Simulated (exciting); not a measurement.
TiZnO3, space group R3c, O K edge of atom 5, with 1 Ti at 1.87 Å, 1 Zn at 2.03 Å, 1 Ti at 2.16 Å and 1 Zn at 2.28 Å (4-fold, site symmetry 1); the tensor is averaged over the atoms equivalent by symmetry. Method: exciting, all-electron LAPW+lo, LDA, exchange and screened direct term (singlet BSE), 3×3×3 shifted k points, 46 conduction bands, |G+q| up to 3 bohr⁻¹, full RPA screening with nempty = 77, Lorentzian half width 0.45 eV.

```
Zn Ti O
1.0
     2.57096    1.48434    4.65057
    -2.57096    1.48434    4.65057
     0.00000   -2.96868    4.65057
Zn Ti O
2 2 6
Direct
  0.72030 0.72030 0.72030
  0.22030 0.22030 0.22030
  0.99899 0.99899 0.99899
  0.49899 0.49899 0.49899
  0.27862 0.89393 0.63770
  0.63770 0.27862 0.89393
  0.89393 0.63770 0.27862
  0.39393 0.77862 0.13770
  0.13770 0.39393 0.77862
  0.77862 0.13770 0.39393
```

Energy from the Kohn–Sham onset, core level to the lowest empty state found on the meshes used; scaled to the maximum of the polarisation mean:

```tsv
E (eV)	curve 1	curve 2
-5.5	0.02	0.03
-5.0	0.03	0.04
-4.5	0.04	0.04
-4.0	0.05	0.06
-3.5	0.06	0.08
-3.0	0.09	0.13
-2.5	0.14	0.23
-2.0	0.27	0.53
-1.5	0.65	1.35
-1.0	0.72	0.89
-0.5	0.81	0.51
0.0	0.73	0.45
0.5	0.68	0.41
1.0	0.90	0.53
1.5	0.98	0.98
2.0	0.91	0.91
2.5	0.85	0.75
3.0	0.85	0.67
3.5	0.61	0.53
4.0	0.37	0.36
4.5	0.26	0.28
5.0	0.32	0.40
5.5	0.53	0.68
6.0	0.56	0.62
6.5	0.52	0.49
7.0	0.54	0.48
7.5	0.64	0.56
8.0	0.64	0.70
8.5	0.49	0.54
9.0	0.38	0.37
9.5	0.39	0.34
10.0	0.58	0.50
10.5	0.60	0.72
11.0	0.54	0.77
11.5	0.49	0.69
12.0	0.41	0.53
12.5	0.36	0.36
13.0	0.32	0.27
13.5	0.27	0.21
14.0	0.27	0.19
14.5	0.26	0.19
15.0	0.28	0.18
15.5	0.31	0.17
16.0	0.28	0.15
16.5	0.26	0.14
17.0	0.22	0.13
17.5	0.18	0.13
18.0	0.15	0.11
18.5	0.13	0.11
19.0	0.13	0.11
19.5	0.13	0.14
20.0	0.13	0.16
20.5	0.16	0.22
21.0	0.17	0.23
```

**Question.** The curves are the diagonal elements of Im ε for ε ∥ c and ⊥ c. Which is which?

Curve 1: ε ⊥ c, maxima -0.5 eV (0.82), 1.5 eV (0.99) and 2.8 eV (0.88); 5 lower ones aren't listed. Curve 2: ε ∥ c, maxima -1.4 eV (1.43), 1.6 eV (1.04) and 11.0 eV (0.77); 2 lower ones aren't listed. A K edge probes the empty p states along ε, which follow the bonds' lengths and directions.

Measured cost of this study's runs, whether or not they are used above (exciting, LDA, LAPW, TiZnO3, 10 atoms, k-mesh 3×3×3), all on 2 MPI ranks of Arm Neoverse V2, shared host:

| run | empty bands | runs | wall time |
| --- | --- | --- | --- |
| SCF | – | 2 | 4.4 to 4.6 min each |
| core-level BSE | 46 | 1 | 35 min |

Each time is that of one step. Some steps read the files of earlier runs, which need not all be listed here.

[Banner, clock and machine lines of the logs are left out without a mark of their own.]

[Logs are printed without paths, hosts, clocks, repeated set-up lines and the standing remarks that a program may print on its own settings, such as how far it seeks lower states.]

[Hosts, paths, dates, database ids (printed as entryN), source tags and the programs' standing remarks are cut or masked in the printed files.]
